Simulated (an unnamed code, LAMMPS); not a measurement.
# Gaps and forces of liquid K2Si2O5 at 1350 K (126 atoms) up the ladder of functionals

Wanted: a ladder of functionals for liquid K2Si2O5 at 1350 K (126 atoms) at one geometry.

Method: Kohn-Sham DFT, PBE, PAW (set soft_2), plane waves, in the unnamed code.

Most raw output is cut from this account.

**1. The starting structure**

The cell holds 126 atoms: 28 K, 70 O and 28 Si. Cell: a = 13.179 Å, b = 13.179 Å, c = 13.179 Å, α = 90.0°, β = 90.0°, γ = 90.0°. 126 atoms (28 K, 70 O, 28 Si) placed at random at 2.18 g/cm³, melted at 4500 K for 20 ps at fixed volume with the Morse and Coulomb pair potential with partial charges (Pedone, Malavasi, Menziani, Cormack and Segre, J. Phys. Chem. B 110, 11780 (2006)). Snapshot at the end of a hold of 20 ps at 1350 K and fixed volume.

What the set-up can't give: The starting topology of bonds comes from the classical model, and needn't be the one that DFT or experiment would give. The Brillouin zone is sampled at Γ only, in a cell whose shortest periodic width is 13 Å.

**2. Making the structure**

A classical potential makes the cell.

This step: classical MD, Morse and Coulomb pair potential with partial charges (Pedone, Malavasi, Menziani, Cormack and Segre, J. Phys. Chem. B 110, 11780 (2006)) (LAMMPS 22 Jul 2025 - Update 4).

Contents of in.lmp:

```
# melt-quench of K28O70Si28
units metal
atom_style charge
boundary p p p
region box block 0 13.1792 0 13.1792 0 13.1792
create_box 3 box
mass 1 39.0983   # K
mass 2 15.9990   # O
mass 3 28.0850   # Si
create_atoms 1 random 28 353693 NULL overlap 1.5 maxtry 2000
create_atoms 2 random 70 353700 NULL overlap 1.5 maxtry 2000
create_atoms 3 random 28 353707 NULL overlap 1.5 maxtry 2000
pair_style hybrid/overlay pedone 5.5 coul/long 8.0
pair_coeff * * coul/long
pair_coeff 1 2 pedone 0.011612 2.062605 3.305308 5   # K-O
pair_coeff 2 2 pedone 0.042395 1.379316 3.618701 22   # O-O
pair_coeff 2 3 pedone 0.340554 2.006700 2.100000 1   # Si-O
set type 1 charge 0.6
set type 2 charge -1.2
set type 3 charge 2.4
kspace_style pppm 1.0e-4
neigh_modify delay 0 every 1 check yes
thermo_style custom step time temp pe press density
thermo_modify norm yes
timestep 0.002
thermo 100
min_style cg
minimize 1e-4 1e-4 200 2000
reset_timestep 0
velocity all create 4500 353694 mom yes dist gaussian
fix lim all nve/limit 0.05
fix lan all langevin 4500 4500 0.2 353695 zero yes
thermo 500
run 1000 post no
# [... 10 lines left out ...]
compute msd all msd com yes
thermo 2500
fix md all nvt temp 1350 1350 0.2
run 10000 post no
print "== T1350: mean square displacement over the hold $(c_msd[4]:%.2f) A^2"
unfix md
uncompute msd
write_dump all custom T1350.dump id type xs ys zs modify sort id
```

Launch:

```bash
lmp -in in.lmp -log none -nocite
```

**3. Plane-wave single point**

This run is the reference for what follows, at a cutoff of 420 eV.

Contents of input.yaml:

```yaml
crystal:
  lattice:
    - [13.1792, 0.0, 0.0]
    - [0.0, 13.1792, 0.0]
    - [0.0, 0.0, 13.1792]
  atoms:
    - { symbol: K, position: [0.60249, 0.53877, 0.99091] }
    - { symbol: K, position: [0.71191, 0.8648, 0.28764] }
    - { symbol: K, position: [0.46724, 0.99981, 0.89139] }
    - { symbol: K, position: [0.0787, 0.29348, 0.0482] }
    - { symbol: K, position: [0.26623, 0.40843, 0.34818] }
    - { symbol: K, position: [0.74808, 0.07705, 0.64324] }
    - { symbol: K, position: [0.49934, 0.49874, 0.72598] }
    - { symbol: K, position: [0.49263, 0.69287, 0.86141] }
    - { symbol: K, position: [0.50806, 0.09847, 0.68833] }
    - { symbol: K, position: [0.57037, 0.61576, 0.30485] }
    - { symbol: K, position: [0.37309, 0.29262, 0.75772] }
    - { symbol: K, position: [0.79975, 0.31039, 0.13679] }
    - { symbol: K, position: [0.58232, 0.79174, 0.49606] }
    - { symbol: K, position: [0.3328, 0.51941, 0.54912] }
    - { symbol: K, position: [0.37089, 0.25836, 0.12837] }
    - { symbol: K, position: [0.89434, 0.72692, 0.11513] }
    - { symbol: K, position: [0.20179, 0.14545, 0.91711] }
    - { symbol: K, position: [0.2187, 0.48503, 0.81171] }
    - { symbol: K, position: [0.51244, 0.55677, 0.49321] }
    - { symbol: K, position: [0.79731, 0.65067, 0.28665] }
    - { symbol: K, position: [0.42505, 0.43754, 0.08044] }
    - { symbol: K, position: [0.53704, 0.06233, 0.1658] }
    - { symbol: K, position: [0.8259, 0.5547, 0.94608] }
    - { symbol: K, position: [0.45393, 0.83583, 0.6842] }
    - { symbol: K, position: [0.99763, 0.73599, 0.62382] }
    - { symbol: K, position: [0.28757, 0.96302, 0.16761] }
    - { symbol: K, position: [0.00787, 0.12181, 0.59922] }
    - { symbol: K, position: [0.91557, 0.49811, 0.75624] }
    - { symbol: O, position: [0.96662, 0.36554, 0.42167] }
    - { symbol: O, position: [0.73606, 0.5633, 0.44198] }
    - { symbol: O, position: [0.16153, 0.9094, 0.93017] }
    - { symbol: O, position: [0.4719, 0.96167, 0.52719] }
    [... 88 atom lines left out ...]
    - { symbol: Si, position: [0.97028, 0.2912, 0.31759] }
    - { symbol: Si, position: [0.13954, 0.14163, 0.26962] }
    - { symbol: Si, position: [0.47592, 0.04299, 0.45044] }
    - { symbol: Si, position: [0.21003, 0.87277, 0.50499] }
    - { symbol: Si, position: [0.1823, 0.28747, 0.60913] }
    - { symbol: Si, position: [0.08664, 0.59858, 0.36753] }
kpoints:
  mp_grid: { grid: [1, 1, 1] }
hamiltonian:
  xc: pbe
scf:
  occupations: { method: fermi_dirac, width: 0.116 }
output:
  forces: true
  stress: true
  populations: true
  dos:
    method: { smearing: { sigma: 0.08 } }
    de: 0.1
    projected: { site_lists: { K: [K], O: [O], Si: [Si] } }
  eigenvalues: true
  write_density: true
  write_potential: true
  volumetric_format: npy
```

Launch:

```bash
dft run input.yaml --threads 6 --pin off --max-ram 102400MiB --backend cuda --events-out ev --progress --plain --runs-dir out
```

Wall time 4.7 s (1 × NVIDIA H100 80GB HBM3 with 6 threads of AMD EPYC 7R13 (Zen 3), shared host); peak memory 1.3 GiB; 7.5 s of CPU time.

That memory is the host's; the program planned up to 5.8 GiB on the GPU.

The program notes that the exchange-correlation potential is rough where the density is thin.

Read from the output:

| Quantity | Value |
| --- | --- |
| free energy | -100676.9972 eV |
| free energy per atom | -799.0238 eV/atom |
| SCF cycles | 11 |
| pressure | 2.621 GPa |
| r.m.s. force component | 2.399 eV/Å |
| longest force | 14.61 eV/Å |
| Fermi energy | 4.897 eV |
| gap (highest filled to lowest empty level) | 1.202 eV |
| spilling of the projection | 0.01108 |

The r.m.s. force component of 2.4 eV/Å and the pressure of 2.6 GPa set the scale for the differences below.

**4. Functional HSE06**

HSE06 mixes in a quarter of exact exchange at short range, which counters self-interaction, at a higher cost.

This step: Kohn-Sham DFT, HSE06, PAW (set soft_2), plane waves (unnamed code).

Changes to input.yaml since step 3:

```diff
@@ -10,3 +10,3 @@
 hamiltonian:
-  xc: pbe
+  xc: hse06
 scf:
@@ -22,4 +22 @@
   eigenvalues: true
-  write_density: true
-  write_potential: true
-  volumetric_format: npy
```

Elapsed: 74 s, on 1 × NVIDIA H100 80GB HBM3 with 6 threads; peak memory 6.7 GiB.

That memory is the host's; the program planned up to 7.2 GiB on the GPU.

The program notes that the exchange threshold is loose for the stress and the SCF threshold is loose for the stress.

Forces differ from the reference by 214 meV/Å r.m.s., 8.9 % of their size; the pressure by -2.9 GPa and the gap by +1.3 eV. It took 74 s and 19 cycles; the reference's time can't be set against it, since the two runs asked for unlike analyses.

The run gave:

```yaml
free_energy: -100705.4538 eV
free_energy_per_atom: -799.2496 eV/atom
scf_cycles: 19
pressure: -0.2762 GPa
r_m_s_force_component: 2.382 eV/Å
longest_force: 14.72 eV/Å
fermi_energy: 4.535 eV
spacing_of_highest_filled_and_lowest_empty_level: 2.511 eV
spilling_of_the_projection: 0.01094
```

Length of the force by element:

| element | coordination | atoms | mean length of the force (eV/Å) | spread | least | most |
| --- | --- | --- | --- | --- | --- | --- |
| K | all | 28 | 1.07 | 0.576 | 0.347 | 2.32 |
| O | all | 70 | 3.01 | 2.31 | 0.490 | 12.2 |
| Si | all | 28 | 5.54 | 2.91 | 0.743 | 14.7 |

Löwdin charges by element (they lack the spilled electrons, 0.068 e an atom on average):

| element | coordination | atoms | mean charge (e) | spread | least | most |
| --- | --- | --- | --- | --- | --- | --- |
| K | all | 28 | 0.880 | 0.0143 | 0.851 | 0.919 |
| O | all | 70 | -0.923 | 0.0967 | -1.11 | -0.805 |
| Si | all | 28 | 1.73 | 0.0553 | 1.61 | 1.84 |

Density of states as counts of states in windows of 1 eV (from the Fermi level), total and the larger projections:

| from (eV) | to (eV) | total | O p | Si p | K s | K p |
| --- | --- | --- | --- | --- | --- | --- |
| -18 | -17 | 34.1 | 0.2 | 0.0 | 0.1 | 33.7 |
| -17 | -16 | 47.9 | 0.3 | 0.1 | 0.1 | 47.2 |
| -16 | -15 | 54.3 | 0.5 | 0.1 | 0.1 | 53.0 |
| -15 | -14 | 18.6 | 0.3 | 0.0 | 0.0 | 18.1 |
| -14 | -13 | 4.3 | 2.9 | 0.2 | 0.0 | 0.0 |
| -13 | -12 | 7.9 | 5.4 | 0.6 | 0.0 | 0.0 |
| -12 | -11 | 13.8 | 9.5 | 1.3 | 0.0 | 0.0 |
| -11 | -10 | 17.2 | 12.5 | 2.3 | 0.0 | 0.0 |
| -10 | -9 | 23.1 | 17.4 | 4.1 | 0.0 | 0.0 |
| -9 | -8 | 18.7 | 14.5 | 3.0 | 0.0 | 0.0 |
| -8 | -7 | 36.0 | 30.0 | 3.2 | 0.2 | 0.1 |
| -7 | -6 | 62.8 | 54.5 | 3.9 | 0.4 | 0.2 |
| -6 | -5 | 62.8 | 56.7 | 2.6 | 0.5 | 0.2 |
| -5 | -4 | 66.2 | 60.6 | 2.2 | 0.6 | 0.2 |
| -4 | -3 | 53.9 | 50.4 | 1.2 | 0.5 | 0.2 |
| -3 | -2 | 38.5 | 36.3 | 0.8 | 0.3 | 0.1 |
| -2 | -1 | 14.8 | 14.1 | 0.2 | 0.1 | 0.0 |
| -1 | 1 | 0.0 | 0.0 | 0.0 | 0.0 | 0.0 |
| 1 | 2 | 4.2 | 0.2 | 0.0 | 3.1 | 0.0 |
| 2 | 3 | 11.8 | 0.6 | 0.3 | 7.6 | 0.1 |
| 3 | 4 | 22.4 | 1.1 | 1.9 | 8.2 | 0.1 |
| 4 | 5 | 44.4 | 1.9 | 5.1 | 7.5 | 0.1 |

The curve was stored every 0.10 eV, coarse against its broadening of 0.08 eV, so these counts are rough.

Between -26 and -18 eV lie 153 more states.

The stored curve holds about 728 of the 784 electrons; the rest, give or take the few that broadening carries across the Fermi level, lie in deeper levels below its range.

The levels nearest the highest filled one (over half full), pooled over k-points and spins:

| level less the highest filled one (eV) | occupation |
| --- | --- |
| -0.527 | 2 |
| -0.472 | 2 |
| -0.348 | 2 |
| -0.297 | 2 |
| -0.0648 | 2 |
| 0 | 2 |
| 2.51 | 0 |
| 3.09 | 0 |
| 3.35 | 0 |
| 3.62 | 0 |
| 3.72 | 0 |
| 3.93 | 0 |

**5. Functional r2SCAN (500 eV)**

The meta-GGA r2SCAN uses the kinetic energy density as well as the density and its gradient. Besides, the cutoff goes from 420 to 500 eV.

This step: Kohn-Sham DFT, r2SCAN, PAW (set soft_2), plane waves (unnamed code).

Changes to input.yaml since step 4:

```diff
@@ -10,3 +10,3 @@
 hamiltonian:
-  xc: hse06
+  xc: r2scan
 scf:
```

Run time: 7.3 s. Hardware: 1 × NVIDIA H100 80GB HBM3 with 6 threads; peak memory 1.7 GiB.

That memory is the host's; the program planned up to 7 GiB on the GPU.

Forces differ from the reference by 173 meV/Å r.m.s., 7.2 % of their size; the pressure by -3.0 GPa and the gap by +0.49 eV. It took 7.3 s and 11 cycles; the reference's time can't be set against it, since the two runs asked for unlike analyses.

**6. Functional LDA**

LDA has no gradient correction and tends to overbind.

This step: Kohn-Sham DFT, LDA, PAW (set soft_2), plane waves (unnamed code).

Changes to input.yaml since step 5:

```diff
@@ -10,3 +10,3 @@
 hamiltonian:
-  xc: r2scan
+  xc: lda
 scf:
```

It took 4.9 s on 1 × NVIDIA H100 80GB HBM3 with 6 threads; peak memory 1.2 GiB.

That memory is the host's; the program planned up to 5.8 GiB on the GPU.

Forces differ from the reference by 202 meV/Å r.m.s., 8.4 % of their size; the pressure by -4.8 GPa and the gap by -0.12 eV.

**7. Functional PBE0**

PBE0 mixes in a quarter of exact exchange at all ranges.

This step: Kohn-Sham DFT, PBE0, PAW (set soft_2), plane waves (unnamed code).

Changes to input.yaml since step 6:

```diff
@@ -10,3 +10,3 @@
 hamiltonian:
-  xc: lda
+  xc: pbe0
 scf:
```

Run time: 76 s. Hardware: 1 × NVIDIA H100 80GB HBM3 with 6 threads; peak memory 6.6 GiB.

That memory is the host's; the program planned up to 7.2 GiB on the GPU.

Forces differ from the reference by 218 meV/Å r.m.s., 9.1 % of their size; the pressure by -3.0 GPa and the gap by +2.1 eV. It took 76 s and 19 cycles; the reference's time can't be set against it, since the two runs asked for unlike analyses.

**8. Functional PBEsol**

PBEsol restores the gradient expansion of exchange for slowly varying densities and usually gives shorter bonds in solids than PBE.

This step: Kohn-Sham DFT, PBEsol, PAW (set soft_2), plane waves (unnamed code).

Changes to input.yaml since step 7:

```diff
@@ -10,3 +10,3 @@
 hamiltonian:
-  xc: pbe0
+  xc: pbesol
 scf:
```

Run time: 4.6 s. Hardware: 1 × NVIDIA H100 80GB HBM3 with 6 threads; peak memory 1.3 GiB.

That memory is the host's; the program planned up to 5.8 GiB on the GPU.

Forces differ from the reference by 70 meV/Å r.m.s., 2.9 % of their size; the pressure by -1.9 GPa and the gap by +0.029 eV.

**9. Functional B3LYP**

B3LYP mixes in a fifth of exact exchange at all ranges, with LYP correlation.

This step: Kohn-Sham DFT, B3LYP, PAW (set soft_2), plane waves (unnamed code).

Changes to input.yaml since step 8:

```diff
@@ -10,3 +10,3 @@
 hamiltonian:
-  xc: pbesol
+  xc: b3lyp
 scf:
```

The job ended after 76 s (1 × NVIDIA H100 80GB HBM3 with 6 threads; peak memory 6.6 GiB).

That memory is the host's; the program planned up to 7.2 GiB on the GPU.

Forces differ from the reference by 198 meV/Å r.m.s., 8.3 % of their size; the pressure by -1.9 GPa and the gap by +1.6 eV. It took 76 s and 20 cycles; the reference's time can't be set against it, since the two runs asked for unlike analyses.

**10. The ladder side by side**

Differences are against the plane-wave reference (Kohn-Sham DFT, PBE, PAW (set soft_2), plane waves), whose r.m.s. force component is 2.40 eV/Å. Times are for 1 × NVIDIA H100 80GB HBM3 with 6 threads of AMD EPYC 7R13 (Zen 3), shared host. The reference's time includes grids, which some other runs skip.

| run | Δ force, r.m.s. (meV/Å) | share of r.m.s. force (%) | Δ pressure (GPa) | Δ gap (eV) | cycles | time | host memory (GiB) | planned on the GPU (GiB) |
| --- | --- | --- | --- | --- | --- | --- | --- | --- |
| reference | - | - | - | - | 11 | 4.7 s | 1.3 | 5.8 |
| functional HSE06 | 214 | 8.91 | -2.90 | 1.31 | 19 | 74 s | 6.7 | 7.2 |
| functional r2SCAN (500 eV) | 173 | 7.21 | -3.03 | 0.487 | 11 | 7.3 s | 1.7 | 7 |
| functional LDA | 202 | 8.44 | -4.85 | -0.123 | 12 | 4.9 s | 1.2 | 5.8 |
| functional PBE0 | 218 | 9.09 | -2.97 | 2.07 | 19 | 76 s | 6.6 | 7.2 |
| functional PBEsol | 70.0 | 2.92 | -1.94 | 0.0292 | 12 | 4.6 s | 1.3 | 5.8 |
| functional B3LYP | 198 | 8.26 | -1.87 | 1.62 | 20 | 76 s | 6.6 | 7.2 |

**11. The reference in detail**

The comparisons rest on this run, so its electronic structure is set out here.

Length of the force by element:

| element | coordination | atoms | mean length of the force (eV/Å) | spread | least | most |
| --- | --- | --- | --- | --- | --- | --- |
| K | all | 28 | 1.04 | 0.575 | 0.319 | 2.30 |
| O | all | 70 | 3.13 | 2.40 | 0.542 | 12.8 |
| Si | all | 28 | 5.39 | 2.89 | 0.347 | 14.6 |

Löwdin charges by element (they lack the spilled electrons, 0.069 e an atom on average):

| element | coordination | atoms | mean charge (e) | spread | least | most |
| --- | --- | --- | --- | --- | --- | --- |
| K | all | 28 | 0.865 | 0.0149 | 0.836 | 0.905 |
| O | all | 70 | -0.888 | 0.0933 | -1.07 | -0.775 |
| Si | all | 28 | 1.67 | 0.0556 | 1.55 | 1.77 |

States in the cell by windows of 1 eV, zero at the Fermi level; the larger projections on atomic orbitals stand beside the total:

| from (eV) | to (eV) | total | O p | Si p | K s | O s | K p |
| --- | --- | --- | --- | --- | --- | --- | --- |
| -18 | -17 | 23.4 | 0.4 | 2.7 | 0.3 | 16.7 | 2.7 |
| -17 | -16 | 24.3 | 0.1 | 0.6 | 0.1 | 3.8 | 19.6 |
| -16 | -15 | 48.5 | 0.2 | 0.1 | 0.1 | 0.3 | 47.8 |
| -15 | -14 | 66.5 | 0.5 | 0.1 | 0.1 | 0.7 | 64.9 |
| -14 | -13 | 31.2 | 0.3 | 0.1 | 0.1 | 0.2 | 30.5 |
| -13 | -12 | 2.0 | 1.3 | 0.1 | 0.0 | 0.1 | 0.0 |
| -12 | -11 | 9.3 | 6.2 | 0.6 | 0.0 | 0.5 | 0.0 |
| -11 | -10 | 13.7 | 9.3 | 1.3 | 0.0 | 0.7 | 0.0 |
| -10 | -9 | 16.6 | 11.9 | 2.2 | 0.0 | 0.7 | 0.0 |
| -9 | -8 | 22.1 | 16.6 | 4.0 | 0.0 | 0.4 | 0.0 |
| -8 | -7 | 18.7 | 14.3 | 3.4 | 0.0 | 0.3 | 0.0 |
| -7 | -6 | 35.5 | 29.2 | 3.3 | 0.2 | 1.6 | 0.1 |
| -6 | -5 | 66.1 | 56.7 | 4.4 | 0.5 | 2.4 | 0.2 |
| -5 | -4 | 68.3 | 61.3 | 2.9 | 0.6 | 1.6 | 0.2 |
| -4 | -3 | 69.1 | 63.0 | 2.3 | 0.7 | 1.1 | 0.2 |
| -3 | -2 | 55.2 | 51.6 | 1.2 | 0.5 | 0.3 | 0.2 |
| -2 | -1 | 36.2 | 34.1 | 0.8 | 0.3 | 0.1 | 0.1 |
| -1 | 0 | 7.1 | 6.7 | 0.1 | 0.1 | 0.0 | 0.0 |
| 0 | 1 | 2.0 | 0.1 | 0.0 | 1.5 | 0.2 | 0.0 |
| 1 | 2 | 10.4 | 0.8 | 0.2 | 6.7 | 0.5 | 0.1 |
| 2 | 3 | 20.9 | 1.2 | 1.5 | 8.2 | 1.3 | 0.1 |
| 3 | 4 | 47.1 | 2.4 | 5.1 | 8.3 | 2.1 | 0.1 |
| 4 | 5 | 63.5 | 2.9 | 8.7 | 5.7 | 2.3 | 0.1 |

The curve was stored every 0.10 eV, coarse against its broadening of 0.08 eV, so these counts are rough.

Between -26 and -18 eV lie 114 more states.

The stored curve holds about 728 of the 784 electrons; the rest, give or take the few that broadening carries across the Fermi level, lie in deeper levels below its range.

The levels nearest the highest filled one (over half full), pooled over k-points and spins:

| level less the highest filled one (eV) | occupation |
| --- | --- |
| -0.503 | 2 |
| -0.412 | 2 |
| -0.337 | 2 |
| -0.295 | 2.00 |
| -0.0284 | 1.99 |
| 0 | 1.99 |
| 1.20 | 0.016 |
| 1.77 | 0 |
| 2.05 | 0 |
| 2.28 | 0 |
| 2.39 | 0 |
| 2.56 | 0 |

[end of part 1 of 2]

[Logs are printed without paths, hosts, clocks, repeated set-up lines and the standing remarks that a program may print on its own settings, such as how far it seeks lower states.]

[Hosts, paths, dates, database ids (printed as entryN), source tags and the programs' standing remarks are cut or masked in the printed files.]
